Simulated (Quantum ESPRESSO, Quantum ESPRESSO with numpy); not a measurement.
## GaN: gap against V/V0, fitted and tested on a withheld row

The database entry behind the starting cell differs from later determinations by our own check (about 0.3 % short, ideal inner coordinate), so it need not match the best structure at ambient conditions.

System: GaN, 2 Ga and 2 N in the cell, space group P6_3mc. Cell as run: a = 3.181, b = 3.181, c = 5.182 Å, angles 90.0, 90.0, 120.0°, 4 atoms. From the study “GaN: band edges against volume”.

Method: DFT PBEsol, scalar-relativistic, plane waves, GBRV ultrasoft pseudopotentials (Quantum ESPRESSO 7.5). Settings shared by all rows: cutoff 45 Ry, 9×9×4 k-mesh. A parabola through the 5 volumes nearest rest with the conduction minimum at Γ gives dE_g/dlnV = -6.56 eV at V/V0 = 1, and the pressures give a bulk modulus of 192 GPa there, so the gap moves by 34 meV/GPa. Semilocal functionals usually give gaps that are too small, and light masses that are too light along with them. Spin–orbit coupling is left out, which can shift and split bands of the heavier elements.

The table, with one value held back:

| V/V0 | gap (eV) |
| --- | --- |
| 0.88 | 2.737 |
| 0.91 | 2.522 |
| 0.94 | 2.311 |
| 0.96 | 2.174 |
| 0.98 | 2.038 |
| 1 | ? |
| 1.02 | 1.776 |
| 1.04 | 1.648 |
| 1.06 | 1.525 |

Q: Fit the rows given and predict the gap at V/V0 = 1.

**Law.** While the same band edges bound the gap, it moves smoothly with the deformation; a parabola in u = ln(V/0.98) holds the slope and its change. In symbols, E_g = c0 + c1 u + c2 u², with gap in eV.

**Fit.** Least squares on 8 rows gives c0 = 2.03879, c1 = -6.53546 and c2 = -0.37591.

| V/V0 | u | computed | fit | computed − fit |
| --- | --- | --- | --- | --- |
| 0.88 | -0.10763 | 2.737 | 2.7379 | -0.0009 |
| 0.91 | -0.074108 | 2.522 | 2.5211 | 0.0009 |
| 0.94 | -0.041673 | 2.311 | 2.3105 | 0.0005 |
| 0.96 | -0.020619 | 2.174 | 2.1734 | 0.0006 |
| 0.98 | 0 | 2.038 | 2.0388 | -0.0008 |
| 1.02 | 0.040005 | 1.776 | 1.7767 | -0.0007 |
| 1.04 | 0.059423 | 1.648 | 1.6491 | -0.0011 |
| 1.06 | 0.078472 | 1.525 | 1.5236 | 0.0014 |

The slope at u = 0 is -6.54 eV per unit of ln V, the volume deformation potential of the gap.

**Prediction.** At V/V0 = 1, u = 0.020203, so the law predicts 1.9066 eV. The computed value is 1.907 eV, within one unit of its last digit of the prediction. The row lies between fitted rows, so this is an interpolation. The miss is of the size of the rounding of the printed values.

Measured cost of this study's runs, whether or not they are used above (Quantum ESPRESSO's pw.x, PBEsol, GaN, 4 atoms, cutoff 45 Ry), all on 4 MPI ranks of Arm Neoverse V1, shared host:

| run | k-mesh | dense mesh | runs | wall time |
| --- | --- | --- | --- | --- |
| SCF | 6×6×4 | – | 1 | 6 s |
| cell relaxation | 9×9×4 | – | 10 | 21 to 49 s each |
| SCF | 9×9×4 | – | 1 | 11 s |
| states at fixed density | 18×18×8 | 18×18×8 | 9 | 25 s to 3.1 min each |
| bands at fixed density | – | – | 18 | 10 to 16 s each |

Each time is that of one step. Some steps read the files of earlier runs, which need not all be listed here.

[Hosts, paths, dates, database ids (printed as entryN), source tags and the programs' standing remarks are cut or masked in the printed files.]
